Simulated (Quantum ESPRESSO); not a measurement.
# LiH (Fm-3m): a volume series of phonon spectra, part 3 of 8

Wanted: mode Grüneisen parameters of LiH and a free-energy fit over volumes.

Measurements to reproduce:
- heat capacity C_P per formula unit 28.1 J/mol/K and bulk modulus 33.7 GPa near room temperature (given in “High-Throughput Prediction of Finite-Temperature Properties using the Quasi-Harmonic Approximation”, 2016, arXiv:1603.06924)

Quantum ESPRESSO 7.5; DFT PBE, scalar-relativistic, plane waves, GBRV ultrasoft pseudopotentials.

So far. Step 2 (Probe on a coarse mesh): The start is under -1.6 GPa at this level and looks like an insulator or semiconductor on this mesh. Step 3 (Relaxation): After the last step pw.x solved the final cell once more on a basis chosen for it, which moves the energy without moving the atoms.

The database entry behind the starting cell differs from later determinations by our own check (the deuteride, about 0.2 % short), so it need not match the best structure at ambient conditions.

### 4. Self-consistent run

A tight ground state at this cell gives the energy and pressure of this member.

scf.in reads:

```
 &control
    calculation='scf',
    prefix='x',
    outdir='./tmp',
    pseudo_dir='./pseudo',
    tprnfor=.true.,
    tstress=.true.,
 /
 &system
    ibrav=0,
    nat=2,
    ntyp=2,
    ecutwfc=45.0,
    ecutrho=270.0,
    occupations='fixed',
    nbnd=4,
 /
 &electrons
    conv_thr=1.0d-12,
    mixing_beta=0.7,
    electron_maxstep=100,
 /
ATOMIC_SPECIES
 Li      6.9400  Li.upf
 H       1.0080  H.upf
CELL_PARAMETERS angstrom
     0.000000000    2.003441536    2.003441536
     2.003441536    0.000000000    2.003441536
     2.003441536    2.003441536    0.000000000
ATOMIC_POSITIONS crystal
 Li     0.000000000   0.000000000   0.000000000
 H      0.500000000   0.500000000   0.500000000
K_POINTS automatic
 12 12 12 0 0 0
```

Started as:

```bash
$ OMP_NUM_THREADS=1 mpirun -n 4 pw.x -nk 4 -in scf.in > scf.out
```

What it wrote:

```text
[banner, memory and clock lines left out]
Program PWSCF v.7.5

     Message from routine setup:
     using ibrav=0 with symmetry is DISCOURAGED, use correct ibrav instead

     G-vector sticks info

     bravais-lattice index     =            0
     lattice parameter (alat)  =       5.3542  a.u.
     unit-cell volume          =     108.5317 (a.u.)^3
     number of atoms/cell      =            2
     number of atomic types    =            2
     number of electrons       =         4.00
     number of Kohn-Sham states=            4
     kinetic-energy cutoff     =      45.0000  Ry
     charge density cutoff     =     270.0000  Ry
     scf convergence threshold =      1.0E-12
     mixing beta               =       0.7000
     number of iterations used =            8  plain     mixing
     Exchange-correlation=  SLA  PW   PBX  PBC
                           (   1   4   3   4   0   0   0)

     celldm(1)=   5.354150  celldm(2)=   0.000000  celldm(3)=   0.000000
     celldm(4)=   0.000000  celldm(5)=   0.000000  celldm(6)=   0.000000

     crystal axes: (cart. coord. in units of alat)
               a(1) = (   0.000000   0.707107   0.707107 )
               a(2) = (   0.707107   0.000000   0.707107 )
               a(3) = (   0.707107   0.707107   0.000000 )

     reciprocal axes: (cart. coord. in units 2 pi/alat)
               b(1) = ( -0.707107  0.707107  0.707107 )
               b(2) = (  0.707107 -0.707107  0.707107 )
               b(3) = (  0.707107  0.707107 -0.707107 )

     PseudoPot. # 1 for Li read from file:
     ./pseudo/Li.upf
     Pseudo is Ultrasoft, Zval =  3.0
     Using radial grid of  751 points,  5 beta functions with:
                l(1) =   0
                l(2) =   0
                l(3) =   0
                l(4) =   1
                l(5) =   1
     Q(r) pseudized with 10 coefficients,  rinner =    1.150   1.150   1.150

     PseudoPot. # 2 for H  read from file:
     ./pseudo/H.upf
     Pseudo is Ultrasoft, Zval =  1.0
     Using radial grid of  615 points,  2 beta functions with:
                l(1) =   0
                l(2) =   0
     Q(r) pseudized with  8 coefficients,  rinner =    0.700

     atomic species   valence    mass     pseudopotential
     Li                3.00     6.94000     Li( 1.00)
     H                 1.00     1.00800     H ( 1.00)

     48 Sym. Ops., with inversion, found

   Cartesian axes

     site n.     atom                  positions (alat units)
         1        Li     tau(   1) = (   0.0000000   0.0000000   0.0000000  )
         2        H      tau(   2) = (   0.7071068   0.7071068   0.7071068  )

     number of k points=    72
                       cart. coord. in units 2pi/alat
        k(    1) = (   0.0000000   0.0000000   0.0000000), wk =   0.0011574
        k(    2) = (   0.0589256   0.0589256  -0.0589256), wk =   0.0092593
        k(    3) = (   0.1178511   0.1178511  -0.1178511), wk =   0.0092593
        k(    4) = (   0.1767767   0.1767767  -0.1767767), wk =   0.0092593
        k(    5) = (   0.2357023   0.2357023  -0.2357023), wk =   0.0092593
        k(    6) = (   0.2946278   0.2946278  -0.2946278), wk =   0.0092593
        k(    7) = (  -0.3535534  -0.3535534   0.3535534), wk =   0.0046296
        k(    8) = (   0.1178511   0.0000000  -0.0000000), wk =   0.0069444
        k(    9) = (   0.1767767   0.0589256  -0.0589256), wk =   0.0277778
        k(   10) = (   0.2357023   0.1178511  -0.1178511), wk =   0.0277778
        k(   11) = (   0.2946278   0.1767767  -0.1767767), wk =   0.0277778
        k(   12) = (   0.3535534   0.2357023  -0.2357023), wk =   0.0277778
        k(   13) = (  -0.2946278  -0.4124790   0.4124790), wk =   0.0277778
        k(   14) = (  -0.2357023  -0.3535534   0.3535534), wk =   0.0277778
        k(   15) = (  -0.1767767  -0.2946278   0.2946278), wk =   0.0277778
        k(   16) = (  -0.1178511  -0.2357023   0.2357023), wk =   0.0277778
[...]
k(   65) = (  -0.2357023  -0.4714045   0.7071068), wk =   0.0277778
        k(   66) = (  -0.1767767  -0.4124790   0.6481812), wk =   0.0555556
        k(   67) = (  -0.1178511  -0.3535534   0.5892557), wk =   0.0277778
        k(   68) = (  -0.1178511  -0.4714045   0.7071068), wk =   0.0277778
        k(   69) = (  -0.0589256  -0.4124790   0.6481812), wk =   0.0555556
        k(   70) = (   0.0000000  -0.3535534   0.5892557), wk =   0.0277778
        k(   71) = (  -0.7071068   0.2357023   0.0000000), wk =   0.0138889
        k(   72) = (  -0.7071068   0.3535534   0.0000000), wk =   0.0069444

     Dense  grid:     8099 G-vectors     FFT dimensions: (  30,  30,  30)

     Smooth grid:     4477 G-vectors     FFT dimensions: (  24,  24,  24)

     Initial potential from superposition of free atoms

     starting charge       3.5492, renormalised to       4.0000
     Starting wfcs are    6 randomized atomic wfcs

     per-process dynamical memory:    10.5 Mb

     Self-consistent Calculation

     iteration #  1     ecut=    45.00 Ry     beta= 0.70
     Davidson diagonalization with overlap
     ethr =  1.00E-02,  avg # of iterations =  3.0

     total energy              =     -15.68223669 Ry
     estimated scf accuracy    <       0.15294769 Ry

     iteration #  2     ecut=    45.00 Ry     beta= 0.70
     Davidson diagonalization with overlap
     ethr =  3.82E-03,  avg # of iterations =  1.0

     total energy              =     -15.69734775 Ry
     estimated scf accuracy    <       0.00373621 Ry

     iteration #  3     ecut=    45.00 Ry     beta= 0.70
     Davidson diagonalization with overlap
     ethr =  9.34E-05,  avg # of iterations =  2.8

     total energy              =     -15.69972957 Ry
     estimated scf accuracy    <       0.00012890 Ry

     iteration #  4     ecut=    45.00 Ry     beta= 0.70
     Davidson diagonalization with overlap
     ethr =  3.22E-06,  avg # of iterations =  3.4

     total energy              =     -15.69977103 Ry
     estimated scf accuracy    <       0.00000172 Ry

     iteration #  5     ecut=    45.00 Ry     beta= 0.70
     Davidson diagonalization with overlap
     ethr =  4.29E-08,  avg # of iterations =  3.4

     total energy              =     -15.69977283 Ry
     estimated scf accuracy    <       0.00000006 Ry

     iteration #  6     ecut=    45.00 Ry     beta= 0.70
     Davidson diagonalization with overlap
     ethr =  1.56E-09,  avg # of iterations =  1.9

     total energy              =     -15.69977285 Ry
     estimated scf accuracy    <          3.3E-09 Ry

     iteration #  7     ecut=    45.00 Ry     beta= 0.70
     Davidson diagonalization with overlap
     ethr =  8.16E-11,  avg # of iterations =  2.2

     total energy              =     -15.69977285 Ry
     estimated scf accuracy    <          7.3E-10 Ry

     iteration #  8     ecut=    45.00 Ry     beta= 0.70
     Davidson diagonalization with overlap
     ethr =  1.83E-11,  avg # of iterations =  1.4

     total energy              =     -15.69977285 Ry
     estimated scf accuracy    <          5.8E-12 Ry

     iteration #  9     ecut=    45.00 Ry     beta= 0.70
     Davidson diagonalization with overlap
     ethr =  1.44E-13,  avg # of iterations =  3.5

     End of self-consistent calculation

          k = 0.0000 0.0000 0.0000 (   537 PWs)   bands (ev):

   -43.6126  -4.8038  16.7406  18.5381

          k = 0.0589 0.0589-0.0589 (   537 PWs)   bands (ev):

   -43.6095  -4.6809  15.7056  17.7732

          k = 0.1179 0.1179-0.1179 (   552 PWs)   bands (ev):

   -43.6010  -4.3179  13.1375  16.6795

          k = 0.1768 0.1768-0.1768 (   561 PWs)   bands (ev):

   -43.5894  -3.7385  10.3635  15.7145

          k = 0.2357 0.2357-0.2357 (   562 PWs)   bands (ev):

   -43.5777  -3.0104   7.9524  14.9549

          k = 0.2946 0.2946-0.2946 (   556 PWs)   bands (ev):

   -43.5692  -2.3099   6.2132  14.4737

          k =-0.3536-0.3536 0.3536 (   568 PWs)   bands (ev):

   -43.5661  -1.9916   5.5447  14.3095

          k = 0.1179 0.0000-0.0000 (   540 PWs)   bands (ev):

   -43.6085  -4.6386  15.7867  17.2918

          k = 0.1768 0.0589-0.0589 (   551 PWs)   bands (ev):

   -43.6018  -4.3514  14.0033  16.1753

          k = 0.2357 0.1179-0.1179 (   557 PWs)   bands (ev):

   -43.5912  -3.8351  11.2866  15.1300

          k = 0.2946 0.1768-0.1768 (   555 PWs)   bands (ev):

   -43.5796  -3.1373   8.7327  14.2501

          k = 0.3536 0.2357-0.2357 (   559 PWs)   bands (ev):

   -43.5701  -2.3877   6.7295  13.6057

          k =-0.2946-0.4125 0.4125 (   560 PWs)   bands (ev):

   -43.5651  -1.8885   5.6519  13.2380

          k =-0.2357-0.3536 0.3536 (   563 PWs)   bands (ev):

   -43.5662  -2.0035   5.8860  13.1570

          k =-0.1768-0.2946 0.2946 (   556 PWs)   bands (ev):

   -43.5729  -2.6345   7.3307  13.3502

          k =-0.1179-0.2357 0.2357 (   553 PWs)   bands (ev):

   -43.5835  -3.3900   9.5627  13.7961

          k =-0.0589-0.1768 0.1768 (   556 PWs)   bands (ev):

[...]
k =-0.0000-0.1179 0.1179 (   547 PWs)   bands (ev):

[...]
k = 0.2357 0.0000-0.0000 (   556 PWs)   bands (ev):

[...]
k = 0.2946 0.0589-0.0589 (   555 PWs)   bands (ev):

[...]
k = 0.3536 0.1179-0.1179 (   556 PWs)   bands (ev):

[...]
k = 0.4125 0.1768-0.1768 (   551 PWs)   bands (ev):

[...]
k =-0.2357-0.4714 0.4714 (   556 PWs)   bands (ev):

[...]
k =-0.1768-0.4125 0.4125 (   559 PWs)   bands (ev):

[...]
k =-0.1179-0.3536 0.3536 (   554 PWs)   bands (ev):

[...]
k =-0.0589-0.2946 0.2946 (   553 PWs)   bands (ev):

[...]
k = 0.0000-0.2357 0.2357 (   554 PWs)   bands (ev):

[...]
k = 0.3536 0.0000 0.0000 (   560 PWs)   bands (ev):

[...]
k = 0.4125 0.0589-0.0589 (   554 PWs)   bands (ev):

[...]
k = 0.4714 0.1179-0.1179 (   551 PWs)   bands (ev):

[...]
k =-0.1768-0.5303 0.5303 (   554 PWs)   bands (ev):

[...]
k =-0.1179-0.4714 0.4714 (   551 PWs)   bands (ev):

[...]
k =-0.0589-0.4125 0.4125 (   547 PWs)   bands (ev):

[...]
k = 0.0000-0.3536 0.3536 (   548 PWs)   bands (ev):

[...]
k = 0.4714 0.0000-0.0000 (   556 PWs)   bands (ev):

[...]
k = 0.5303 0.0589-0.0589 (   553 PWs)   bands (ev):

[...]
k =-0.1179-0.5893 0.5893 (   548 PWs)   bands (ev):

[...]
k =-0.0589-0.5303 0.5303 (   551 PWs)   bands (ev):

[...]
k = 0.5893 0.0000-0.0000 (   556 PWs)   bands (ev):

[...]
k = 0.0000-0.5893 0.5893 (   546 PWs)   bands (ev):

[...]
k =-0.7071 0.0000 0.0000 (   556 PWs)   bands (ev):

[...]
k = 0.2357 0.1179 0.0000 (   554 PWs)   bands (ev):

[...]
k = 0.2946 0.1768-0.0589 (   554 PWs)   bands (ev):

[...]
k = 0.3536 0.2357-0.1179 (   555 PWs)   bands (ev):

[...]
k = 0.3536 0.1179 0.0000 (   555 PWs)   bands (ev):

[...]
k = 0.4125 0.1768-0.0589 (   552 PWs)   bands (ev):

[...]
k = 0.0000-0.2357 0.3536 (   552 PWs)   bands (ev):

[...]
k = 0.4714 0.1179-0.0000 (   555 PWs)   bands (ev):

[...]
k =-0.1179-0.5893 0.7071 (   552 PWs)   bands (ev):

[...]
k =-0.0589-0.5303 0.6482 (   552 PWs)   bands (ev):

[...]
k =-0.0000-0.4714 0.5893 (   548 PWs)   bands (ev):

[...]
k =-0.7071 0.1179-0.0000 (   552 PWs)   bands (ev):

[...]
k =-0.2357-0.4714 0.7071 (   549 PWs)   bands (ev):

   -43.5628  -1.6198   7.8179   8.6793

          k =-0.1768-0.4125 0.6482 (   554 PWs)   bands (ev):

   -43.5573  -0.8340   6.4781   7.8924

          k =-0.1179-0.3536 0.5893 (   552 PWs)   bands (ev):

   -43.5553  -0.4589   5.8147   7.7230

          k =-0.1179-0.4714 0.7071 (   553 PWs)   bands (ev):

   -43.5547  -0.3229   5.7383   7.9183

          k =-0.0589-0.4125 0.6482 (   545 PWs)   bands (ev):

   -43.5526   0.1445   5.4712   6.9533

          k = 0.0000-0.3536 0.5893 (   551 PWs)   bands (ev):

   -43.5536  -0.1078   6.1655   6.5766

          k =-0.7071 0.2357 0.0000 (   548 PWs)   bands (ev):

   -43.5517   0.4632   4.6418   7.6640

          k =-0.7071 0.3536 0.0000 (   560 PWs)   bands (ev):

   -43.5516   0.4079   5.9106   5.9106

     highest occupied, lowest unoccupied level (ev):     0.6371    3.6212

!    total energy              =     -15.69977285 Ry
     estimated scf accuracy    <          1.6E-13 Ry

     The total energy is the sum of the following terms:
     one-electron contribution =      -7.94185796 Ry
     hartree contribution      =       3.31925373 Ry
     xc contribution           =      -4.15856990 Ry
     ewald contribution        =      -6.91859872 Ry

     convergence has been achieved in   9 iterations

     Forces acting on atoms (cartesian axes, Ry/au):

     atom    1 type  1   force =     0.00000000    0.00000000    0.00000000
     atom    2 type  2   force =     0.00000000    0.00000000    0.00000000

     Total force =     0.000000     Total SCF correction =     0.000000

     Computing stress (Cartesian axis) and pressure

          total   stress  (Ry/bohr**3)                   (kbar)     P=       -0.00
  -0.00000002  -0.00000000  -0.00000000           -0.00       -0.00       -0.00
  -0.00000000  -0.00000002  -0.00000000           -0.00       -0.00       -0.00
   0.00000000  -0.00000000  -0.00000002            0.00       -0.00       -0.00

     XML data file, charge density, pseudopotentials, collected wavefunctions
```

The job ended after 1.3 s (4 MPI ranks of Arm Neoverse V2, shared host; 5 s of CPU time).

On a basis chosen for the relaxed cell the pressure is 0 GPa, small enough for phonons.

[end of part 3 of 8]

[Logs are printed without paths, hosts, clocks, repeated set-up lines and the standing remarks that a program may print on its own settings, such as how far it seeks lower states.]

[Hosts, paths, dates, database ids (printed as entryN), source tags and the programs' standing remarks are cut or masked in the printed files.]

[A step with changed settings may run another functional than the one named; its input shows which.]

[Pressures of single members of a volume series are the stress at the run's cutoff; with an incomplete basis they can lie off −dE/dV of the same runs, and they are not shown converged.]
